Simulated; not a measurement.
# Angle-resolved view of the (001) face of hcp Cd (6-atom slab)

Aim: the bands that angle-resolved photoemission would see on the (001) face of hcp Cd (6-atom slab), and the vacuum level. Spin–orbit coupling is left out of the bands unless a step names it.

Main program and level: unnamed code; DFT, PBEsol, plane-wave PAW, default files, scalar-relativistic.

### Step 1. Starting point

It takes space group P6_3/mmc (No. 194, hexagonal). The conventional cell has a = 2.979 Å, b = 2.979 Å, c = 5.618 Å, α = 90.00°, β = 90.00°, γ = 120.00°. Nearest to Cd lie 12 Cd at 2.98 to 3.29 Å.

### Step 2. The crystal that the slab is cut from

The crystal itself, as given and without relaxation, is the reference for what the surface changes.

Contents of input.yaml:

```yaml
crystal:
  lattice:
    - [2.97887, 0.0, 0.0]
    - [-1.489435, 2.5797770946, 0.0]
    - [0.0, 0.0, 5.61765]
  atoms:
    - { symbol: Cd, position: [0.6666666667, 0.3333333333, 0.75] }
    - { symbol: Cd, position: [0.3333333333, 0.6666666667, 0.25] }
kpoints:
  mp_grid: { grid: [12, 12, 4] }
scf:
  occupations: { method: fermi_dirac, width: 0.05 }
  n_extra_bands: 4
hamiltonian:
  xc: pbesol
  pseudopotentials: { kind: paw }
output:
  forces: true
  stress: true
```

Command:

```bash
dft run input.yaml --threads 4 --pin off --max-ram 12288MiB --backend cpu --events-out ev --progress --plain --runs-dir out
```

Numbers of over 12 decimals in the logs are rounded to 6 here.

The log of the run:

```text
scf.n_extra_bands = 4 over 20 filled bands (N_el = 40.0): the run solves 24 bands
Engine: dft, aarch64-unknown-linux-gnu
Pseudopotentials: kind: paw
Pseudopotential: Cd, paw, valence charge 20, recommended cutoff 420 eV (normal), Cd.paw
Functional definition: PBEsol
  exchange = pbesol_x
  correlation = pbesol_c
Crystal: 2 atoms, lattice volume = 43.171 Å³
Basis set: ecut = 420 eV, 835 PW (Γ), exchange–correlation on 40×40×80 points (8 copies of the dense FFT grid, shifted against one another)
Bands: 24, of which v1, the nominal top of the filled ones, is band 20 counted from 1 (19 counted from 0)
Symmetry: 24 space group operations
Space group: P63/mmc (ITA 194), of the structure as read, at distance tolerance 3.5e-5 Å
k-points: 57 of 576
Non-local potential: Cd, projectors of the file, l = 0: 3, l = 1: 2, l = 2: 2, l = 3: 1
PAW form: soft (Blöchl's): semilocal exchange-correlation on the pseudo side does not see the compensation charge
PAW frozen core: Cd, regenerated for the run's functional, and the local potential with it (the file was generated under x = pbe(κ = 0.804, μ = 0.219515), c = pbe(β = 0.066725))
PAW one-centre angular grid: Cd, 590 points (default); XC on 64 Gauss nodes
Initial density: superposition of atomic densities (neutral atoms: chi_scale 0, normalization atom), corrected by the library's trained network
Initial wavefunctions: pseudopotential atomic-orbital guess
Functional: x = pbesol(κ = 0.804, μ = 0.123457), c = pbesol(β = 0.046)
SCF iter   1: F=—  HF=-16368.127359 eV  |F-HF|=—  |Δ(HF+E_count)|=         —  Δρ=5.92e-3  dr2=1.32e-2  ethr=1.77e-3  ⟨swp⟩=5.8  Hψ=5299  notcnv=0
preconditioner: auto → Resta (q_TF=auto, 2.694 Å⁻¹)  ε∞=5.4  [insulator: Δε(μ)=0.153 eV  Ē_g=13.140 eV  σ=0.050 eV  W_gap=0.64  n_scr=22 (ndim 8)  ℏωp=27.7 eV  f_vac=0.000  D(μ)=0.34/eV (n_scr^D=2)  ε∞_Penn≈5.4]
SCF iter   2: F=—  HF=-16368.123575 eV  |F-HF|=—  |Δ(HF+E_count)|=   3.78e-3  Δρ=1.33e-3  dr2=8.12e-4  ethr=3.29e-5  ⟨swp⟩=2.4  Hψ=2729  notcnv=0
SCF iter   3: F=—  HF=-16368.123298 eV  |F-HF|=—  |Δ(HF+E_count)|=   2.76e-4  Δρ=5.54e-4  dr2=1.02e-4  ethr=2.03e-6  ⟨swp⟩=2.1  Hψ=1798  notcnv=0
SCF iter   4: F=—  HF=-16368.123266 eV  |F-HF|=—  |Δ(HF+E_count)|=   3.29e-5  Δρ=8.47e-5  dr2=2.35e-6  ethr=2.55e-7  ⟨swp⟩=2.1  Hψ=2073  notcnv=0
SCF iter   5: F=—  HF=-16368.123283 eV  |F-HF|=—  |Δ(HF+E_count)|=   1.76e-5  Δρ=1.59e-5  dr2=9.43e-8  ethr=5.88e-9  ⟨swp⟩=2.2  Hψ=2163  notcnv=0
SCF iter   6: F=-16368.123283 eV  HF=-16368.123283 eV  |F-HF|=4.18e-11  |Δ(HF+E_count)|=   1.25e-8  Δρ=1.34e-6  dr2=6.08e-10  ethr=2.36e-10  ⟨swp⟩=2.1  Hψ=4634  notcnv=0
SCF 1 converged in 6 iterations: F = -16368.123283 eV  dr2 = 6.08e-10
  greatest PAW one-centre occupation: 1.000 electrons in one spin orbital (limit 2), on the Cd atom at site 1 (counted from 0), in its partial waves of l = 0
SCF converged after 6 iterations
Free energy (F): -16368.123283 eV
Harris-Foulkes:  -16368.123283 eV  (|F-HF|=4.18e-11)
Internal energy: -16368.120178 eV  (E = F + TS)
E sigma→0 (E₀):  -16368.121731 eV
Entropy (-TS):   -0.003105 eV (-1.553 meV/atom)
Fermi energy:    14.685990 eV
--- Per-component energies (eV) ---
  E_band       = -792.956590
  E_kinetic    = 1009.469130
  E_local      = -5879.996344  (includes V_loc(G=0)·N_el)
  E_nonlocal   = 70.341620
  E_hartree    = 2762.808459
  E_xc         = -351.700245
  E_vxc        = -443.133315  (∫ρ·V_xc dr)
  E_paw        = -8025.094336  (= ΣΔE_a)
  E_vpaw       = -1075.253724  (= ΣTr[D̂ρ^β])
  E_aug_tail   = 0.000027  (compensation charges beyond the density's cutoff)
  E_ewald      = -5954.632409
  E_core_change = 0.683919  (= ΣΔE_core)
  E_smearing   = -0.003105  (= −TS)
  E_closure    = 0.000000  (closes the sum)
  Σ components = -16368.123283   (vs F -16368.123283, Δ=0.00e0)
--- Forces (eV/Å), atoms counted from 1 ---
  atom   1  Cd    -0.00000000    -0.00000000    -0.00000000
  atom   2  Cd    -0.00000000     0.00000000     0.00000000
  max |Σ_I F_I| component: 1.85e-17 eV/Å
--- Stress (GPa, compression-positive) ---
       -1.650387       0.000000       0.000000
       -0.000000      -1.650387       0.000000
        0.000000       0.000000      -1.108336
  P = ⅓ Tr σ = -1.4697 GPa (-14.697 kbar)
```

Wall time 1.2 s (4 threads of Arm Neoverse V2, shared host); peak memory 0.33 GiB; 2.6 s of CPU time.

This step gave:

```
free energy             : -16368.1233 eV
energy at zero smearing : -16368.1217 eV
smearing term TS        : 0.003105 eV
Fermi energy            : 14.69 eV
symmetry operations     : 24
pressure                : -1.470 GPa
```

The run ends at a pressure of -1.47 GPa.

### Step 3. Relaxation

System of this step: Cd. The cell holds 6 atoms: 6 Cd. Its edges and angles: a = 2.979 Å, b = 2.979 Å, c = 28.044 Å, α = 90.0°, β = 90.0°, γ = 120.0°. It derives from Cd. How the cell was made: stoichiometric; both faces alike. Regions: L1, 1 atom (1 Cd); L2, 1 atom (1 Cd); L3, 1 atom (1 Cd); rest, 3 atoms (3 Cd). Vacuum lies along c.

Levels and vacuum steps follow bond lengths, so the atoms are relaxed first. 2 atoms are held to stand for the bulk.

Contents of input.yaml:

```yaml
crystal:
  lattice:
    - [2.97887, 0.0, 0.0]
    - [-1.489435, 2.5797770946, 0.0]
    - [0.0, 0.0, 28.044125]
  atoms:
    - { symbol: Cd, position: [0.333333333, 0.666666667, 0.750393353] }
    - { symbol: Cd, position: [0.666666667, 0.333333333, 0.650236012] }
    - { symbol: Cd, position: [0.333333333, 0.666666667, 0.550078671] }
    - { symbol: Cd, position: [0.666666667, 0.333333333, 0.449921329] }
    - { symbol: Cd, position: [0.333333333, 0.666666667, 0.349763988] }
    - { symbol: Cd, position: [0.666666667, 0.333333333, 0.249606647] }
kpoints:
  mp_grid: { grid: [12, 12, 1] }
scf:
  occupations: { method: fermi_dirac, width: 0.05 }
  n_extra_bands: 8
hamiltonian:
  xc: pbesol
  pseudopotentials: { kind: paw }
output:
  forces: true
  write_potential: true
  volumetric_format: []
relax:
  f_tol: 0.03
  max_steps: 45
  constraints: [{ sites: [2, 3] }]
```

The log of the run:

```text
[...]
Crystal: 6 atoms, lattice volume = 215.514 Å³
Basis set: ecut = 420 eV, 4077 PW (Γ), exchange–correlation on 40×40×384 points (8 copies of the dense FFT grid, shifted against one another)
Bands: 68, of which v1, the nominal top of the filled ones, is band 60 counted from 1 (59 counted from 0)
Symmetry: 12 space group operations
[...]
k-points: 19 of 144
[...]
SCF iter   1: F=—  HF=-49104.051102 eV  |F-HF|=—  |Δ(HF+E_count)|=         —  Δρ=4.26e-3  dr2=1.24e-1  ethr=1.77e-3  ⟨swp⟩=7.7  Hψ=4938  notcnv=0  defer=5
[...]
SCF iter   6: F=-49104.031254 eV  HF=-49104.031254 eV  |F-HF|=3.35e-8  |Δ(HF+E_count)|=   2.16e-7  Δρ=1.10e-5  dr2=2.02e-7  ethr=1.54e-9  ⟨swp⟩=8.0  Hψ=10209  notcnv=0
SCF 1 converged in 6 iterations: F = -49104.031254 eV  dr2 = 2.02e-7
[...]
relax step   1: F+E_penalty+E_count = -49104.03125395 eV  Δ(F+E_penalty+E_count) = +0.000e0 eV  max|allowed force component| = 5.467e-2 eV/Å  Δτ_max = 0.0000 Å  (6 SCF iters, dr2 threshold 2.25e-5 eV, accepted)
[...]
iter 1 solved again at ethr=5.45e-6 eV; its pass at ethr=3.10e-3 eV (dr2=6.54e-3 eV) is discarded
[...]
SCF iter   6: F=-49104.037682 eV  HF=-49104.037682 eV  |F-HF|=3.66e-8  |Δ(HF+E_count)|=   6.31e-7  Δρ=5.95e-6  dr2=7.91e-8  ethr=8.33e-11  ⟨swp⟩=10.1  Hψ=9235  notcnv=0
SCF 2 converged in 6 iterations: F = -49104.037682 eV  dr2 = 7.91e-8
relax step   2: F+E_penalty+E_count = -49104.03768235 eV  Δ(F+E_penalty+E_count) = -6.428e-3 eV  max|allowed force component| = 9.709e-3 eV/Å  Δτ_max = 0.0989 Å  (6 SCF iters, accepted)
NSCF: frozen V_eff on 19 k-points
the band table was solved once a step of the walk had ended and its energy, with any forces and stress, was formed, with the checks that follow a solve (6080 applications of the Hamiltonian). They found nothing against the state; the energy, forces and stress were not computed again (output.eigenvalues in the input reference)
WARN: The output density's exchange-correlation potential varies sharply where the density is thin. Do not read a vacuum level from v_tot or v_xc, or from such a field of the output density. On a cell that repeats whose density bears no net charge and no dipole along the vacuum's axis use v_es (v_loc + v_h of the components); under efield.dipole_correction with no amplitude use v_es + v_field, which holds any externa [...]
SCF converged after 6 iterations
Free energy (F): -49104.037682 eV
[...]
Internal energy: -49104.026542 eV  (E = F + TS)
E sigma→0 (E₀):  -49104.032112 eV
Entropy (-TS):   -0.011140 eV (-1.857 meV/atom)
Fermi energy:    7.268347 eV
[...]
--- Forces (eV/Å), atoms counted from 1 ---
  atom   1  Cd     0.00000000     0.00000000    -0.00283181
  atom   2  Cd     0.00000000    -0.00000000    -0.00970902
  atom   3  Cd     0.00000000     0.00000000    -0.04670062
  atom   4  Cd     0.00000000    -0.00000000     0.04670062
  atom   5  Cd    -0.00000000     0.00000000     0.00970902
  atom   6  Cd     0.00000000    -0.00000000     0.00283181
  max |Σ_I F_I| component: 3.70e-17 eV/Å
--- Band table (eV; the first three rows and the last of 19) ---
  k-point 0: bands = [... 56 lower, -0.5014, 0.4619, 1.7492, 3.2366, 4.7784, 6.6440, 8.5842, 10.2266, ... 4 higher]
  k-point 1: bands = [... 56 lower, -0.2995, 0.6538, 1.9272, 3.3757, 5.0205, 6.8301, 8.7504, 10.3830, ... 4 higher]
  k-point 2: bands = [... 56 lower, 0.2358, 1.1862, 2.4329, 3.7932, 5.7081, 7.3817, 9.2424, 10.8472, ... 4 higher]
  k-point 18: bands = [... 56 lower, 7.5057, 7.5057, 7.5833, 8.0058, 8.1800, 8.1800, 8.7162, 9.0571, ... 4 higher]
--- Relaxed structure (2 steps of the walk, 2 accepted, 0 SCFs on fresh bases) ---
  F+E_penalty+E_count = -49104.03768235 eV   max|allowed force component| = 9.709e-3 eV/Å
  atoms:
    - { symbol: Cd, position: [0.333333, 0.666667, 0.746866] }
    - { symbol: Cd, position: [0.666667, 0.333333, 0.648378] }
    - { symbol: Cd, position: [0.333333, 0.666667, 0.550078671] }
    - { symbol: Cd, position: [0.666667, 0.333333, 0.449921329] }
    - { symbol: Cd, position: [0.333333, 0.666667, 0.351622] }
    - { symbol: Cd, position: [0.666667, 0.333333, 0.253134] }
```

The job ended after 5.9 s (4 threads; peak memory 0.68 GiB; 22 s of CPU time).

Step by step:

| step | energy less that of the first step (eV) | largest force component (eV/Å) |
| --- | --- | --- |
| 1 | 0.0000 | 0.0547 |
| 2 | -0.0064 | 0.0097 |

Forces are held to the 12 operations that the run works with; a distortion that breaks them can't arise in this run.

The atoms that moved most (Å):

| atom | dx | dy | dz | length |
| --- | --- | --- | --- | --- |
| Cd1 | 0.000 | 0.000 | -0.099 | 0.099 |
| Cd6 | 0.000 | 0.000 | 0.099 | 0.099 |
| Cd2 | 0.000 | 0.000 | -0.052 | 0.052 |
| Cd5 | 0.000 | 0.000 | 0.052 | 0.052 |

Final coordinates:

```xyz
6
Lattice="2.9789 0.0000 0.0000 -1.4894 2.5798 0.0000 0.0000 0.0000 28.0441" Properties=species:S:1:pos:R:3
Cd    0.0000    1.7199   20.9452
Cd    1.4894    0.8599   18.1832
Cd    0.0000    1.7199   15.4265
Cd    1.4894    0.8599   12.6176
Cd    0.0000    1.7199    9.8609
Cd    1.4894    0.8599    7.0989
```

Numbers from this step:

```yaml
free_energy: -49104.0377 eV
energy_at_zero_smearing: -49104.0321 eV
smearing_term_ts: 0.01114 eV
fermi_energy: 7.268 eV
symmetry_operations: 12
work_function_upper_face: 3.887 eV
work_function_lower_face: 3.887 eV
```

The relaxation ends 1.1 meV an atom lower, with a largest force component of 0.0097 eV/Å on the free atoms.

(Continued in part 2 of 2.)

[Logs are printed without paths, hosts, clocks, repeated set-up lines and the standing remarks that a program may print on its own settings, such as how far it seeks lower states.]

[Hosts, paths, dates, database ids (printed as entryN), source tags and the programs' standing remarks are cut or masked in the printed files.]

[Maps of the electrostatic potential energy from the program leave out the sawtooth potential of an applied field or a dipole correction, so their vacuum need not be flat; work functions include it.]
